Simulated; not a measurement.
# H_O in K2MoO4 (C2/m), charge −1, part 2 of 2

Wanted: the geometry of H_O at charge −1 in K2MoO4 (C2/m), and the states that it brings. We take a cell of 56 host atoms with 1 O taken out and 1 H put in.

Plane-wave PAW DFT, PBEsol; relaxation and single points of a defect supercell at fixed charge in a uniform background.

So far: Starting point; Geometry, PBEsol.

## (3) Levels and charges at this geometry

Level of this step: plane-wave PAW DFT, PBEsol; single point of a charged defect supercell on the structure relaxed with PBEsol.

Defect states can disperse in a cell of this size, so the energy is taken again at a 2×2×2 shifted mesh, on the relaxed structure. This run also reports how far each state near the gap is spread.

The sampling is now a 2×2×2 shifted mesh.

The input, qm1.point/input.yaml:

```yaml
crystal:
  checkpoint: "../qm1.relax_smeared.run"
  host: checkpoint
total_charge: -1
basis:
  ecutwfc: 420
  xc_grid: 2
hamiltonian:
  xc: pbesol
kpoints:
  mp_grid: { grid: [2, 2, 2], shift: [0.5, 0.5, 0.5] }
scf:
  occupations: { method: fermi_dirac, width: 0.01 }
  max_iter: 60
output:
  forces: true
  eigenvalues: true
  charged_corrections:
    epsilon: [2.71, 2.75, 2.72]
    static_epsilon: [[6.43, 0.0, -0.24], [0.0, 13.84, 0.0], [-0.24, 0.0, 5.46]]
    defect_position: [0.346946, 0.727723, 0.414362]
  eigenstates: { localisation: true }
  populations: true
  band_densities: [{ bands: [v1, v1] }, { bands: [c1, c1] }]
  write_density: true
  write_potential: true
  volumetric_format: npy
checkpoint:
  read: "../qm1.relax_smeared.run"
  write: "../qm1.point.run"
  compress: false
  write_wavefunctions: false
  write_every: 100000
```

Started as:

```console
> dft run input.yaml --threads 4 --pin off --max-ram 7536MiB --backend cpu --events-out ev --progress --plain --runs-dir out
```

Numbers of over 12 decimals in the logs are rounded to 6 here.

The log of the run:

```text
[...]
crystal.checkpoint: the structure is that of <dir>, a `relax` run, at its step 12: its result, under pbesol at a charge of -1 e; 56 atoms read, 0 with a starting moment; crystal.structure_sha256 for this input is
[...]
Crystal: 56 atoms, lattice volume = 1005.578 Å³
Basis set: ecut = 420 eV, 19613 PW (Γ), exchange–correlation on 144×160×192 points (8 copies of the dense FFT grid, shifted against one another)
Bands: 278, of which v1, the nominal top of the filled ones, is band 222 counted from 1 (221 counted from 0)
Symmetry: 1 space group operations
[...]
k-points: 4 of 8 (time reversal used)
[...]
Stability of the state it starts from, as read at its close in the unpolarized treatment: not read negative (Ritz values of 1 − χ₀K, real part plus size of imaginary part, from 1.1 to 1.4, by its mixing steps under no symmetry)
[...]
iter 1 solved again at ethr=1.98e-7 eV; its pass at ethr=3.10e-3 eV (dr2=8.80e-4 eV) is discarded
[...]
SCF iter   7: F=-80866.252938 eV  HF=-80866.252938 eV  |F-HF|=2.24e-8  |Δ(HF+E_count)|=  3.06e-10  Δρ=2.39e-6  dr2=5.81e-8  ethr=2.25e-11  ⟨swp⟩=9.0  Hψ=6015  notcnv=0
SCF 1 converged in 7 iterations: F = -80866.252938 eV  dr2 = 5.81e-8
[...]
SCF converged after 7 iterations
Free energy (F): -80866.252938 eV
[...]
Internal energy: -80866.252938 eV  (E = F + TS)
E sigma→0 (E₀):  -80866.252938 eV
Fermi energy:    7.597673 eV
[...]
--- Forces (eV/Å), atoms counted from 1 ---
  atom   1  K     -0.00515222    -0.00200267    -0.00262405
  atom   2  K     -0.00061521     0.00277710     0.00326369
  [... 2 atoms left out ...]
  atom   5  K      0.00048412    -0.00293552     0.00114664
  [... 3 atoms left out ...]
  atom   9  K      0.00185883    -0.00133701     0.00232084
  [... 4 atoms left out ...]
  atom  14  K      0.00237440     0.00465973     0.00102004
  [... 8 atoms left out ...]
  atom  23  Mo     0.01185403    -0.00543083     0.01457176
  [... 5 atoms left out ...]
  atom  29  H      0.00665269     0.00569407    -0.01308178
  [... 3 atoms left out ...]
  atom  33  O     -0.00926577    -0.00455110    -0.00084292
  [... 2 atoms left out ...]
  atom  36  O     -0.01781130    -0.01591547    -0.01127938
  [... 6 atoms left out ...]
  atom  43  O      0.01530002     0.00985362     0.00374513
  [... 11 atoms left out ...]
  atom  55  O     -0.01813674     0.00594830     0.00067305
  [... 1 atom left out ...]
  max |Σ_I F_I| component: 3.00e-5 eV/Å
--- Charged-cell corrections in eV (Makov–Payne, q = -1.000 e, ε = [2.710, 2.750, 2.720] of the electrons, [[6.430, 0.000, -0.240], [0.000, 13.840, 0.000], [-0.240, 0.000, 5.460]] with the ions) ---
[...]
F Makov-Payne    = n/a  (the rows are of the electrons' constant alone; dft place-levels tells what screens the charge)
[...]
--- Band table (eV) ---
[...]
[... further k-points left out ...]
--- Löwdin populations: 56 sites ---
  site symbol       q [e]
     0      K      8.1976
     1      K      8.1922
  [... 2 atoms left out ...]
     4      K      8.2028
  [... 3 atoms left out ...]
     8      K      8.2028
  [... 4 atoms left out ...]
    13      K      8.2206
  [... 8 atoms left out ...]
    22     Mo     13.2227
  [... 5 atoms left out ...]
    28      H      1.3095
  [... 3 atoms left out ...]
    32      O      6.7106
  [... 2 atoms left out ...]
    35      O      6.8354
  [... 6 atoms left out ...]
    42      O      6.7933
  [... 11 atoms left out ...]
    54      O      6.7920
  [... 1 atom left out ...]
  spilling = 0.006079 (of n_electrons = 444.000000)
--- Band densities, each state counted as filled ---
  window                                       electrons  max residual (eV)  cut levels
  bands: [v1, v1]                               2.000000             1.2e-9           0
  bands: [c1, c1]                               2.000000             5.4e-5           0
```

The job ended after 79 s (4 threads of Arm Neoverse V2, shared host; peak memory 5 GiB; 5 min of CPU time).

The column dr2 measures how far the density is from self-consistency, as an energy; F and HF (Harris–Foulkes) agree once it is small.

Under PBEsol at a 2×2×2 shifted mesh the largest force component on this structure is 0.02 eV/Å.

States next to the filling edge at the first k-point, on the run's own zero (eigenstates.tsv). The participation number counts the atoms that a state is spread over, of 56; bands count from 0.

| spin | band | energy (eV) | occupation | participation | largest share on | share |
| --- | --- | --- | --- | --- | --- | --- |
| both | 216 | 3.440 | 2.00 | 5.4 | O36 | 0.27 |
| both | 217 | 3.596 | 2.00 | 4.8 | O43 | 0.31 |
| both | 218 | 3.900 | 2.00 | 3.7 | O43 | 0.36 |
| both | 219 | 4.134 | 2.00 | 3.4 | O36 | 0.43 |
| both | 220 | 4.221 | 2.00 | 5.1 | H29 | 0.30 |
| both | 221 | 7.412 | 2.00 | 3.6 | Mo23 | 0.50 |
| both | 222 | 7.776 | 0.00 | 18.7 | Mo19 | 0.11 |
| both | 223 | 7.888 | 0.00 | 10.2 | Mo21 | 0.23 |
| both | 224 | 7.908 | 0.00 | 10.9 | Mo21 | 0.23 |
| both | 225 | 7.937 | 0.00 | 14.7 | Mo19 | 0.15 |
| both | 226 | 7.955 | 0.00 | 15.0 | Mo17 | 0.13 |

Under PBEsol at the first k-point of a 2×2×2 shifted mesh, the highest filled state is spread over 4 of 56 atoms, and the lowest empty one, 0.36 eV above it, is spread over 19 of 56 atoms.

Valence electrons by atom (Löwdin), nearest atoms first, with the excess over far atoms of the same element, which can also hold differences between inequivalent host sites (the log counts sites from 0):

| atom | distance from the centre (Å) | electrons | excess |
| --- | --- | --- | --- |
| H29 | 1.01 | 1.310 | - |
| Mo23 | 1.91 | 13.223 | 0.751 |
| O55 | 2.72 | 6.792 | 0.082 |
| K9 | 2.74 | 8.203 | 0.009 |
| K1 | 2.78 | 8.198 | 0.004 |
| O43 | 2.84 | 6.793 | 0.083 |
| K14 | 2.85 | 8.221 | 0.027 |
| K5 | 2.92 | 8.203 | 0.009 |

Smooth density of the highest filled band in the bc plane at fractional x = 0.347, through the centre, with atoms of K and H and O within 0.45 Å of it.

Ten steps, logarithmic in the rise over the least value, from '_' (0.00 × 1e-2 Å⁻³) to '@' (3.75 × 1e-2 Å⁻³), each cell a mean:
```
________________________________________________________________
____________________________________________....________________
________________......________________________......____________
________________..::::::..______..::..__________________________
__________________..--==--::______....__________________________
____________________..--==--..__________________________________
________..______________..--====::____..________________________
________....::::::--..____--++++==....::::::..______....::..____
__________..::--==++++::__....::::--========----::..__....::..__
____________........==--__::--==++**######**++++==--::..________
______________________..__..--++**##%%%%%%%%####**++++==::..____
____________________________::==**##%%%%@@@@@@%%####****++--::__
__________________....________::==**##%%%%@@@@%%%%##******++==::
::..________________......______::--++**##%%%%%%##++++++++**++==
--..__________________..::::..______::==++++**++--::==--::----==
....____________________..::::::....__..::------..++%%@@##++--..
::________________________....::::..______......__--##@@@@%%##++
++--..__________________________....______________..==**%%%%%%##
**==--..______________________________________________--++**##**
++==--::..____________________________________________..::--==++
------::..______......____________________________..::::----::::
__........__________________________________________..::::--==..
..____________________________________________________....__::::
________________________________________________________________
```
Columns run along b (11.3 Å), rows up along c (13.7 Å). Atoms in or near the plane, at fractional coordinates: K at (0.87, 0.14), K at (0.87, 0.64), K at (0.46, 0.71), H at (0.83, 0.33), O at (0.73, 0.91), O at (0.28, 0.14), O at (0.27, 0.64).

Smooth density of the lowest empty band in the bc plane at fractional x = 0.347, through the centre, with atoms of K and H and O within 0.45 Å of it.

Ten steps, logarithmic in the rise over the least value, from '_' (0.00 × 1e-2 Å⁻³) to '@' (3.59 × 1e-2 Å⁻³), each cell a mean:
```
..________....____..__..----..__....::==**%%%%==______..::::::..
....____________________..::________..::==##@@%%++--______..::::
......______________________::--==::..__..::--**@@@@++::______..
__________________________..::++****==..______..**%%##++::..____
____________________________..--++**++--..______..--====--::..__
______......____....____....__..::--==--::________..::----::::..
..____..--====::..::::......::..__....::..____________....::::..
..______..==##%%++++==--::....::::________________::::..____....
....____....==%%@@%%%%**==--..__....________________..::::..____
__....____::----++++**##++==::..__________________________....__
____....__..--++++--__::::::::::....____________________________
________..____::====..::::..__..............____________________
__________________..__::----..________........__________________
________________________....____________________________________
__________________________..--==--..____________________________
______________....____....::==**##**..__________________________
______________....________..::==****==..______________......____
________..______......__......::------..__________________....__
________::----....::::......::::__......________________________
__________--**%%++====--::..::==--..______________..........____
________....==%%@@####**==--::..::::________________::::....____
________..::----++**++**++==--::..____________________......____
____....__..--++++--....::----::::::..____________........______
______......__::====....::..__..::::------::________..::::::..__
```
Columns run along b (11.3 Å), rows up along c (13.7 Å). Atoms in or near the plane, at fractional coordinates: K at (0.87, 0.14), K at (0.87, 0.64), K at (0.46, 0.71), H at (0.83, 0.33), O at (0.73, 0.91), O at (0.28, 0.14), O at (0.27, 0.64).

Valence density in the bc plane at fractional x = 0.347, through the centre, with atoms of K and H and O within 0.45 Å of it. It is the smooth field of the valence electrons, not physical close to the nuclei.

Ten steps, logarithmic in the rise over the least value, from '_' (0.0 e/Å³) to '@' (6.2 e/Å³), each cell a mean:
```
________....::::::..::::::::::..____..--++####**==::..__________
____________............::------::..__..==##@@@@%%**--..________
__________________........::==++++==::....--**@@@@%%**--....____
..________________..........::==****++--....::==**##**==::......
....______________::--==++==::::==++++==--......::------::..____
____......::....__..--**####**++::::------::..::::::::....______
______..::==++++--::::==##%%%%%%**--..........::==****++--..____
________..==**%%%%**==::==**%%%%%%**--..______::==##%%%%##++::__
..________::==##@@@@%%++::::==******==::________::++##@@@@%%**--
--..__......::==**%%%%##==::....------::..________..==**%%%%%%**
--::..........::--==++**++--..______......__________..::==****++
::........::::::::::------::....________........__..........::::
__________....::....::::--::::..__________......................
______________........::::------::..______....::::::......::....
..____________________..::--++++++==::______..::::----::....::..
::..______________........::==**####++::..____..::--====--::..::
......____________::--====--::--++****++::..____..::--====--::..
..........::....__..--**####++--::--====--::....::::::::----::..
______..::--====--::::==##%%%%##==::..::::....::==++++==::......
________..--**%%%%**==::==**####**==::________..==**##%%##++::__
__________::==##@@@@%%++::::==++++==--..________..==##%%%%%%**--
::..______..::==**%%@@##++::....::::::..__________..==**%%%%##++
--::..........::--==****++--..____..........__________::==****++
::........::::::::::--------....____..--====--::..________..::--
```
Columns run along b (11.3 Å), rows up along c (13.7 Å). Atoms in or near the plane, at fractional coordinates: K at (0.87, 0.14), K at (0.87, 0.64), K at (0.46, 0.71), H at (0.83, 0.33), O at (0.73, 0.91), O at (0.28, 0.14), O at (0.27, 0.64).

From the caveats of place-levels on the PBEsol run of this state at a 2×2×2 shifted mesh, each cut to its opening words:

- charge −1: the far atoms show a dipole or second moment of the defect's charge, for which the correction takes or leaves out 0.056 eV: further moments aren't read, and [...]
- charge −1: its displacements don't fall off away from the defect: farther atoms stand 0.031 Å off the host's places

## (4) Summary of results

| Item | Value |
| --- | --- |
| charge | −1 |
| total moment | none, the run has no spin polarisation |
| energy gained in the first finished relaxation of this state as set up | 1.59 eV, from the randomly displaced start |
| largest displacement from the ideal sites | 1.01 Å |
| neighbours of H29 | Mo 1.77, K 2.42, K 2.42, O 2.43, O 2.43, O 2.94 Å |
| move of H29 off its site | 1.01 Å |
| highest filled state at the first k-point | spread over 4 of 56 atoms |
| lowest empty state at the first k-point | 0.36 eV above it, spread over 19 of 56 atoms |

At charge −1 the cell relaxes by 1.59 eV from its start (a figure that depends in part on that start) in its first finished relaxation; after the last one (PBEsol) atoms stand up to 1.01 Å from the ideal sites; at the first k-point the highest filled state is spread over 4 of 56 atoms and the lowest empty one lies 0.36 eV above it. place-levels (PBEsol) holds charge −1 at 0 μB (lowest) and 2 μB (0.08 eV over the lowest), and puts (0/−1) at 4.38 eV above the valence top, with a gap of 4.33 eV. The energy fell by 1.585 eV from the randomly displaced start; against the sites as typed, H29 ends farthest off, by 1.01 Å, once the mean shift is taken out. H29 ends 1.01 Å from where it was put, so the defect's name tells the start alone. Against a neutral run at the same places, place-levels reads the difference in charge as narrow (0.88 Å where it is widest against the cell, wide from 1.32 Å); the carrier so read can be that of either run. Fixed occupations did not converge here, and a width of 0.01 eV did. Keep in mind: PBEsol makes the gap too small and tends to spread out bound carriers.

[Logs are printed without paths, hosts, clocks, repeated set-up lines and the standing remarks that a program may print on its own settings, such as how far it seeks lower states.]

[Hosts, paths, dates, database ids (printed as entryN), source tags and the programs' standing remarks are cut or masked in the printed files.]

[A defect's name tells the site on which it was built; relaxed atoms can leave that site.]

[For some hosts the program warned that the k-mesh of the response run may be too coarse for force constants and the static dielectric constant; such warnings are not shown here.]
